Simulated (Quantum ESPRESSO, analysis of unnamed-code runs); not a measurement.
# LiBr (Fm-3m):H_i (+1), modes by finite differences (Quantum ESPRESSO)

Aim: the highest vibrational modes at H_i in LiBr (Fm-3m), charge +1, from forces under small displacements. Model: a cell of 54 host atoms with 1 H put in.

Main program and level: Quantum ESPRESSO 7.5; Quantum ESPRESSO plane-wave DFT, PBE, GBRV 1.5 PBE potentials; relaxation and finite-displacement force constants of a defect supercell.

## (1) Set-up

The cell holds 55 atoms: 27 Li, 27 Br and 1 H. Cell: a = 11.687 Å, b = 11.687 Å, c = 11.687 Å, α = 60.0°, β = 60.0°, γ = 60.0°. It derives from LiBr. Nearest the centre at fractional (0.417, 0.583, 0.583): H55 at 0.03 Å, Li35 at 1.38 Å, Br28 at 1.38 Å, Br34 at 3.05 Å, Br16 at 3.06 Å, Li47 at 3.07 Å, Li51 at 3.08 Å, Li29 at 3.08 Å. The cell carries charge +1.

The host's cell was relaxed beforehand at this level; the supercell's shortest repeat is 11.7 Å, and it is sampled at the zone centre.

## (2) Relaxation

Harmonic modes want a structure without forces; the start is slightly displaced and has no symmetry.

pw.in reads:

```
&CONTROL
  calculation = 'relax'
  prefix = 'pwscf'
  outdir = './tmp'
  pseudo_dir = './pseudo'
  tprnfor = .true.
  disk_io = 'low'
  nstep = 90
  forc_conv_thr = 0.00047
  etot_conv_thr = 0.0001
/
&SYSTEM
  ibrav = 0
  nat = 55
  ntyp = 3
  ecutwfc = 45
  ecutrho = 360
  nbnd = 143
  occupations = 'smearing'
  smearing = 'fd'
  degauss = 0.00073499
  tot_charge = 1
  nosym = .true.
/
&ELECTRONS
  conv_thr = 6d-08
  electron_maxstep = 100
  mixing_beta = 0.5
/
&IONS
  ion_dynamics = 'bfgs'
/
ATOMIC_SPECIES
Li     6.9400 li_pbe_v1.4.uspp.F.UPF
Br    79.9040 br_pbe_v1.4.uspp.F.UPF
H      1.0080 h_pbe_v1.4.uspp.F.UPF
CELL_PARAMETERS angstrom
   0.0000000000    8.2641210545    8.2641210545
   8.2641210545    0.0000000000    8.2641210545
   8.2641210545    8.2641210545    0.0000000000
ATOMIC_POSITIONS angstrom
Li     0.0000184523    0.0044811831   -0.0041120678
Br     2.7413481406    2.7478869564    2.7398323198
Li     2.7556091722    2.7748102468   -0.0073830978
Br     5.5001069128    5.5167616671    2.7600603233
Li     5.5109952501    5.4954570156   -0.0004387773
Br     8.2745506024    8.2439578363    2.7478427817
Li     2.7261886771   -0.0193430661    2.7270809926
Br     5.5058876694    2.7356953209    5.5134830017
Li     5.5117653026    2.7519030540    2.7169556225
Br     8.2560406610    5.5086865221    5.5111136711
Li     8.2411690180    5.5022477372    2.7400292320
Br    11.0066955140    8.2800345338    5.4973010162
Li     5.5089262107    0.0132658480    5.5006600298
Br     8.2624455252    2.7563639803    8.2650777811
Li     8.2457452171    2.7558491216    5.5297963876
Br    10.9956209025    5.5223047766    8.2659113649
Li    11.0092060167    5.5394202845    5.5208479320
Br    13.7555457573    8.2652387979    8.2727713982
Li    -0.0028317319    2.7649506722    2.7537092584
Br     2.7647157316    5.5309918752    5.4992791026
Li     2.7577540973    5.5024644227    2.7566160443
Br     5.4916061184    8.2554315305    5.5064710967
Li     5.5228954944    8.2812993846    2.7348541013
Br     8.2522014190   11.0285316240    5.4795277396
Li     2.7477594702    2.7532477143    5.5282692610
Br     5.5197550948    5.5045058350    8.2585924161
Li     5.5056611053    5.5322669773    5.5029936622
Br     8.2595658487    8.2694098905    8.2623094978
Li     8.2611617911    8.2474100473    5.5092412143
Br    11.0121743543   11.0363199893    8.2739173820
Li     5.5090518821    2.7647327335    8.2590230112
Br     8.2799029499    5.5093330429   11.0275788079
Li     8.2447576558    5.5146142371    8.2387979927
Br    10.9882981385    8.2595539013   11.0053291585
Li    11.0212888646    8.2977924039    8.2516452068
Br    13.7641759370   11.0219091318   11.0262232720
Li    -0.0026460910    5.5063250814    5.5199509806
Br     2.7625056327    8.2486159170    8.2629333347
Li     2.7552363209    8.2483037851    5.5133116228
Br     5.4965446892   11.0334090733    8.2670122432
Li     5.5107536336   11.0099626473    5.5076348890
Br     8.2341548601   13.7565639787    8.2695636515
Li     2.7227785125    5.5221131641    8.2379296073
Br     5.5207651139    8.2514385990   11.0305129389
Li     5.5113783044    8.2410685304    8.2828582857
Br     8.2857466618   11.0178409990   11.0147193286
Li     8.2617230500   11.0042007878    8.2805998559
Br    11.0106846937   13.7727672346   11.0069286266
Li     5.5000229398    5.4902481590   11.0376841123
Br     8.2618097409    8.2786098788   13.7737349597
Li     8.2537050016    8.2592207756   11.0104246069
Br    11.0189474591   11.0131990700   13.7690362651
Li    10.9981494524   11.0067253837   11.0436389359
Br    13.7634665925   13.7577236840   13.7785949858
H      9.6625781371    8.2423106899    8.2609932268
K_POINTS gamma
```

Command:

```sh
$ OMP_NUM_THREADS=1 mpirun -n 4 pw.x -in pw.in > pw.out
```

Output:

```text
[shortened: banners, details of potentials and solvers, and blank lines are left out]
     gamma-point specific algorithms are used
     bravais-lattice index     =            0
     lattice parameter (alat)  =      22.0857  a.u.
     unit-cell volume          =    7617.5727 (a.u.)^3
     number of atoms/cell      =           55
     number of atomic types    =            3
     number of electrons       =       270.00
     number of Kohn-Sham states=          143
     kinetic-energy cutoff     =      45.0000  Ry
     charge density cutoff     =     360.0000  Ry
     scf convergence threshold =      6.0E-08
     mixing beta               =       0.5000
     number of iterations used =            8  plain     mixing
     energy convergence thresh.=      1.0E-04
     force convergence thresh. =      4.7E-04
     Exchange-correlation=  SLA  PW   PBX  PBC
                           (   1   4   3   4   0   0   0)
     nstep                     =           90
     crystal axes: (cart. coord. in units of alat)
               a(1) = (   0.000000   0.707107   0.707107 )
               a(2) = (   0.707107   0.000000   0.707107 )
               a(3) = (   0.707107   0.707107   0.000000 )
     PseudoPot. # 1 for Li read from file:
     li_pbe_v1.4.uspp.F.UPF
     Pseudo is Ultrasoft, Zval =  3.0
     PseudoPot. # 2 for Br read from file:
     br_pbe_v1.4.uspp.F.UPF
     Pseudo is Ultrasoft + core correction, Zval =  7.0
[...]
PseudoPot. # 3 for H  read from file:
     h_pbe_v1.4.uspp.F.UPF
     Pseudo is Ultrasoft, Zval =  1.0
     atomic species   valence    mass     pseudopotential
     Li                3.00     6.94000     Li( 1.00)
     Br                7.00    79.90400     Br( 1.00)
     H                 1.00     1.00800     H ( 1.00)
     No symmetry found
     site n.     atom                  positions (alat units)
         1        Li     tau(   1) = (   0.0000016   0.0003834  -0.0003518  )
         2        Br     tau(   2) = (   0.2345592   0.2351187   0.2344295  )
         3        Li     tau(   3) = (   0.2357795   0.2374224  -0.0006317  )
         4        Br     tau(   4) = (   0.4706082   0.4720332   0.2361603  )
[...]
number of k points=     1  Fermi-Dirac smearing, width (Ry)=  0.0007
                       cart. coord. in units 2pi/alat
        k(    1) = (   0.0000000   0.0000000   0.0000000), wk =   2.0000000
     Dense  grid:   439384 G-vectors     FFT dimensions: ( 135, 135, 135)
     Smooth grid:   155190 G-vectors     FFT dimensions: (  96,  96,  96)
     starting charge     258.8294, renormalised to     270.0000
     Self-consistent Calculation
     iteration #  1     ecut=    45.00 Ry     beta= 0.50
     total energy              =   -1662.76123185 Ry
     estimated scf accuracy    <       0.63633711 Ry
     iteration #  2     ecut=    45.00 Ry     beta= 0.50
     total energy              =   -1662.79565172 Ry
     estimated scf accuracy    <       0.10935404 Ry
     iteration #  3     ecut=    45.00 Ry     beta= 0.50
     total energy              =   -1662.80509916 Ry
     estimated scf accuracy    <       0.01376123 Ry
[...]
[... 448 further cycles ...]
[...]
estimated scf accuracy    <       0.00000019 Ry
     iteration #  4     ecut=    45.00 Ry     beta= 0.50
     total energy              =   -1662.96748822 Ry
     estimated scf accuracy    <       0.00000002 Ry
     iteration #  5     ecut=    45.00 Ry     beta= 0.50
     total energy              =   -1662.96748822 Ry
     estimated scf accuracy    <          1.7E-09 Ry
     iteration #  6     ecut=    45.00 Ry     beta= 0.50
     End of self-consistent calculation
          k = 0.0000 0.0000 0.0000 ( 19391 PWs)   bands (ev):
   -42.4768 -42.4687 -42.4487 -42.4449 -42.4280 -42.4262 -42.3943 -42.3710
   -42.3703 -42.3678 -42.3674 -42.3593 -42.3580 -42.3565 -42.3553 -42.3538
   -42.3537 -42.3301 -42.3293 -42.3291 -42.3284 -42.3281 -42.3263 -42.3254
   -42.3253 -42.2830 -42.2829 -12.2596 -11.5841 -11.3510 -11.1114 -11.0887
[...]
the Fermi energy is     4.8514 ev
!    total energy              =   -1662.96748822 Ry
     estimated scf accuracy    <          2.9E-10 Ry
     smearing contrib. (-TS)   =       0.00000000 Ry
     internal energy E=F+TS    =   -1662.96748822 Ry
     The total energy is F=E-TS. E is the sum of the following terms:
     one-electron contribution =    -236.95060493 Ry
     hartree contribution      =     182.04213662 Ry
     xc contribution           =    -799.91072233 Ry
     ewald contribution        =    -808.14829759 Ry
     convergence has been achieved in   6 iterations
     Forces acting on atoms (cartesian axes, Ry/au):
     atom    1 type  1   force =    -0.00013470    0.00013488    0.00000212
     atom    2 type  2   force =     0.00005847   -0.00007777    0.00014715
     atom    3 type  1   force =    -0.00004821   -0.00006196   -0.00005114
     atom    4 type  2   force =     0.00020181    0.00007205    0.00005007
[...]
Total force =     0.001702     Total SCF correction =     0.000044
     Energy error            =      1.5E-05 Ry
     Gradient error          =      5.0E-04 Ry/Bohr
     number of scf cycles    =  66
     number of bfgs steps    =  65
     energy             old  =   -1662.9674729669 Ry
     energy             new  =   -1662.9674882247 Ry
     CASE: energy            _new < energy            _old
     new trust radius        =       0.0147513797 bohr
     new conv_thr            =       0.0000000006 Ry
ATOMIC_POSITIONS (angstrom)
Li               0.0011970267        0.0176732561       -0.0036195117
Br               2.7424317741        2.8048165960        2.6828263612
Li               2.7419732238        2.5431475095       -0.0010521880
Br               5.4759429808        5.5397154085        2.6815958539
[...]
Self-consistent Calculation
     iteration #  1     ecut=    45.00 Ry     beta= 0.50
     total energy              =   -1662.96750235 Ry
     estimated scf accuracy    <       0.00001800 Ry
     iteration #  2     ecut=    45.00 Ry     beta= 0.50
     total energy              =   -1662.96750548 Ry
     estimated scf accuracy    <       0.00000237 Ry
     iteration #  3     ecut=    45.00 Ry     beta= 0.50
     total energy              =   -1662.96750601 Ry
     estimated scf accuracy    <       0.00000044 Ry
     iteration #  4     ecut=    45.00 Ry     beta= 0.50
     total energy              =   -1662.96750607 Ry
     estimated scf accuracy    <       0.00000006 Ry
     iteration #  5     ecut=    45.00 Ry     beta= 0.50
     total energy              =   -1662.96750609 Ry
     estimated scf accuracy    <          3.6E-09 Ry
     iteration #  6     ecut=    45.00 Ry     beta= 0.50
     End of self-consistent calculation
          k = 0.0000 0.0000 0.0000 ( 19391 PWs)   bands (ev):
   -42.4722 -42.4697 -42.4486 -42.4470 -42.4296 -42.4263 -42.3932 -42.3734
   -42.3692 -42.3677 -42.3658 -42.3626 -42.3597 -42.3593 -42.3547 -42.3539
   -42.3496 -42.3304 -42.3294 -42.3288 -42.3273 -42.3269 -42.3258 -42.3257
   -42.3256 -42.2841 -42.2827 -12.2570 -11.5813 -11.3516 -11.1126 -11.0899
[...]
the Fermi energy is     4.8511 ev
!    total energy              =   -1662.96750609 Ry
     estimated scf accuracy    <          3.2E-10 Ry
     smearing contrib. (-TS)   =       0.00000000 Ry
     internal energy E=F+TS    =   -1662.96750609 Ry
     The total energy is F=E-TS. E is the sum of the following terms:
     one-electron contribution =    -236.95095659 Ry
     hartree contribution      =     182.04231013 Ry
     xc contribution           =    -799.91099446 Ry
     ewald contribution        =    -808.14786517 Ry
     convergence has been achieved in   6 iterations
     Forces acting on atoms (cartesian axes, Ry/au):
     atom    1 type  1   force =    -0.00013500    0.00025080    0.00006014
     atom    2 type  2   force =     0.00002225    0.00005359    0.00011969
     atom    3 type  1   force =    -0.00008063   -0.00000706   -0.00002631
     atom    4 type  2   force =     0.00009792    0.00002452    0.00002513
[...]
Total force =     0.001627     Total SCF correction =     0.000035
     Energy error            =      1.8E-05 Ry
     Gradient error          =      4.0E-04 Ry/Bohr
     bfgs converged in  67 scf cycles and  66 bfgs steps
     (criteria: energy <  1.0E-04 Ry, force <  4.7E-04 Ry/Bohr)
     End of BFGS Geometry Optimization
     Final energy             =   -1662.9675060875 Ry
Begin final coordinates
ATOMIC_POSITIONS (angstrom)
Li               0.0011970267        0.0176732561       -0.0036195117
Br               2.7424317741        2.8048165960        2.6828263612
Li               2.7419732238        2.5431475095       -0.0010521880
Br               5.4759429808        5.5397154085        2.6815958539
[...]
End final coordinates
   JOB DONE.
```

The job ended after 42 min (4 MPI ranks of Arm Neoverse V1, shared host; peak memory 2.4 GiB).

The steps of the relaxation (22 of 67):

```tsv
step	energy less that of the first step (eV)
0	0.0000
3	-1.1402
6	-1.5573
9	-1.6729
13	-1.7187
16	-1.7372
19	-1.7761
22	-1.8340
25	-1.9159
28	-1.9784
31	-2.0499
35	-2.1091
38	-2.1282
41	-2.1357
44	-2.1420
47	-2.1438
50	-2.1453
53	-2.1460
57	-2.1471
60	-2.1480
63	-2.1486
66	-2.1492
```

The atoms that moved most (Å):

```tsv
atom	dx	dy	dz	length
H55	-0.065	-1.298	-0.003	1.299
Li35	0.306	0.279	0.014	0.415
Li33	-0.273	-0.293	0.026	0.401
Br16	-0.187	0.218	-0.007	0.287
Li5	0.232	0.047	-0.001	0.237
Li47	0.030	0.234	-0.019	0.237
Li3	-0.014	-0.232	0.006	0.232
Li45	-0.209	0.006	-0.021	0.210
```

From the first step to the last the energy fell by 2.149 eV, and the largest move was 1.30 Å (H55).

## (3) Displaced atoms

Forces at +u and −u give one row of force constants by a central difference; the threshold is tighter, since small differences of forces are read.

5 atoms, the light atom and those nearest to it (Br16, Br28, Li33, Li35 and H55) are moved by ±0.015 Å along x, y and z, one at a time: 30 runs. The first:

pw.in reads:

```
&CONTROL
  calculation = 'scf'
  prefix = 'pwscf'
  outdir = './tmp'
  pseudo_dir = './pseudo'
  tprnfor = .true.
  disk_io = 'low'
/
&SYSTEM
  ibrav = 0
  nat = 55
  ntyp = 3
  ecutwfc = 45
  ecutrho = 360
  nbnd = 143
  occupations = 'smearing'
  smearing = 'fd'
  degauss = 0.00073499
  tot_charge = 1
  nosym = .true.
/
&ELECTRONS
  conv_thr = 1d-09
  electron_maxstep = 100
  mixing_beta = 0.5
  startingpot = 'file'
  startingwfc = 'file'
/
ATOMIC_SPECIES
Li     6.9400 li_pbe_v1.4.uspp.F.UPF
Br    79.9040 br_pbe_v1.4.uspp.F.UPF
H      1.0080 h_pbe_v1.4.uspp.F.UPF
CELL_PARAMETERS angstrom
   0.0000000000    8.2641210545    8.2641210545
   8.2641210545    0.0000000000    8.2641210545
   8.2641210545    8.2641210545    0.0000000000
ATOMIC_POSITIONS angstrom
Li     0.0011970267    0.0176732561   -0.0036195117
Br     2.7424317741    2.8048165960    2.6828263612
[... 9 atom lines left out ...]
Br    11.0341313813    8.3216541789    5.5028866138
[... 3 atom lines left out ...]
Br    10.8240052138    5.7404619182    8.2594049351
[... 11 atom lines left out ...]
Br     8.3941697209    8.1505174096    8.2589178685
[... 5 atom lines left out ...]
Br    11.0349557614    8.3205694131   11.0191881308
Li    11.3277835791    8.5768926973    8.2655870644
[... 19 atom lines left out ...]
H      9.5971362454    6.9447093874    8.2580849582
K_POINTS gamma
```

Output:

```text
[shortened: banners, details of potentials and solvers, and blank lines are left out]
[banner, memory and clock lines left out]
     gamma-point specific algorithms are used
     bravais-lattice index     =            0
     lattice parameter (alat)  =      22.0857  a.u.
     unit-cell volume          =    7617.5727 (a.u.)^3
     number of atoms/cell      =           55
     number of atomic types    =            3
     number of electrons       =       270.00
     number of Kohn-Sham states=          143
     kinetic-energy cutoff     =      45.0000  Ry
     charge density cutoff     =     360.0000  Ry
     scf convergence threshold =      1.0E-09
     mixing beta               =       0.5000
     number of iterations used =            8  plain     mixing
     Exchange-correlation=  SLA  PW   PBX  PBC
                           (   1   4   3   4   0   0   0)
     crystal axes: (cart. coord. in units of alat)
               a(1) = (   0.000000   0.707107   0.707107 )
[...]
The initial density is read from file :
     ./tmp/pwscf.save/charge-density
     Self-consistent Calculation
     iteration #  1     ecut=    45.00 Ry     beta= 0.50
     total energy              =   -1662.96445564 Ry
     estimated scf accuracy    <       0.01127609 Ry
     iteration #  2     ecut=    45.00 Ry     beta= 0.50
[...]
total energy              =   -1662.96746138 Ry
     estimated scf accuracy    <       0.00000002 Ry
     iteration #  9     ecut=    45.00 Ry     beta= 0.50
[...]
k = 0.0000 0.0000 0.0000 ( 19391 PWs)   bands (ev):
   -42.4779 -42.4672 -42.4512 -42.4495 -42.4255 -42.4235 -42.3930 -42.3757
[...]
the Fermi energy is     4.8507 ev
!    total energy              =   -1662.96746138 Ry
     estimated scf accuracy    <          4.6E-10 Ry
[...]
convergence has been achieved in   9 iterations
     Forces acting on atoms (cartesian axes, Ry/au):
     atom    1 type  1   force =    -0.00016663    0.00024653    0.00006013
[...]
Total force =     0.004545     Total SCF correction =     0.000037
```

Wall time 40 s (4 MPI ranks); peak memory 2.1 GiB.

Force on H55 when it is itself moved (eV/Å):

```tsv
move	Fx	Fy	Fz
−x	0.0520	-0.0067	0.0009
+x	-0.0365	0.0168	0.0009
−y	-0.0040	0.0492	0.0009
+y	0.0195	-0.0391	0.0009
−z	0.0077	0.0051	0.0238
+z	0.0077	0.0051	-0.0221
```

The 30 runs took 20 min together.

## (4) The modes

The force constants among the moved atoms are symmetrised, corrected on the diagonal by the sum over all atoms, weighted by the masses and diagonalised.

Frequencies (cm⁻¹): 41, 64, 66, 70, 73, 142, 145, 205, 250, 264, 268, 287, 645, 769, 1014.

The highest, neighbours within 1.3 cm⁻¹ together:

```tsv
mode (cm⁻¹)	modes	mostly on	share
1014	1	H55	0.98
769	1	H55	0.98
645	1	H55	0.99
287	1	2 Li atoms	1.00
268	1	2 Li atoms	1.00
264	1	2 Li atoms	0.98
250	1	2 Li atoms	0.98
205	1	2 Br atoms	1.00
```

With one mass changed (modes that lie mostly on that atom and can be followed):

```tsv
atom	new mass (u)	mode (cm⁻¹)	with the new mass (cm⁻¹)	old over new
H55	2.014	1014	726	1.398
H55	2.014	769	549	1.401
H55	2.014	645	458	1.408
```

## (5) Summary of results

| Property | Result |
| --- | --- |
| atoms displaced | 5 |
| highest modes | 1014, 769, 645, 287 cm⁻¹ |
| highest mode lies on | H55, share 0.98 |

In words: The highest mode lies at 1014 cm⁻¹, with a share of 0.98 on H55. In the relaxed cell the nearest neighbours of H55 are Br28 at 1.70 Å, Br16 at 1.71 Å and Li33 at 2.37 Å. A mass of 2.01 u on H55 moves the 1014 cm⁻¹ mode to 726 cm⁻¹, a ratio of 1.398 against 1.414 for the atom alone on a fixed wall. The host's spectrum isn't part of this session; modes inside it are discrete here only because the other atoms are held. The runs told in this session's steps took 61 min of wall time together, on 4 MPI ranks. Limits: harmonic modes at zero temperature, one cell at the zone centre, and PBE's own bond lengths, which move frequencies by a few per cent; hydrogen in a bridge or a short hydrogen bond is strongly anharmonic, and modes on the outer displaced atoms depend on the cut.

[Logs are printed without paths, hosts, clocks, repeated set-up lines and the standing remarks that a program may print on its own settings, such as how far it seeks lower states.]

[Hosts, paths, dates, database ids (printed as entryN), source tags and the programs' standing remarks are cut or masked in the printed files.]
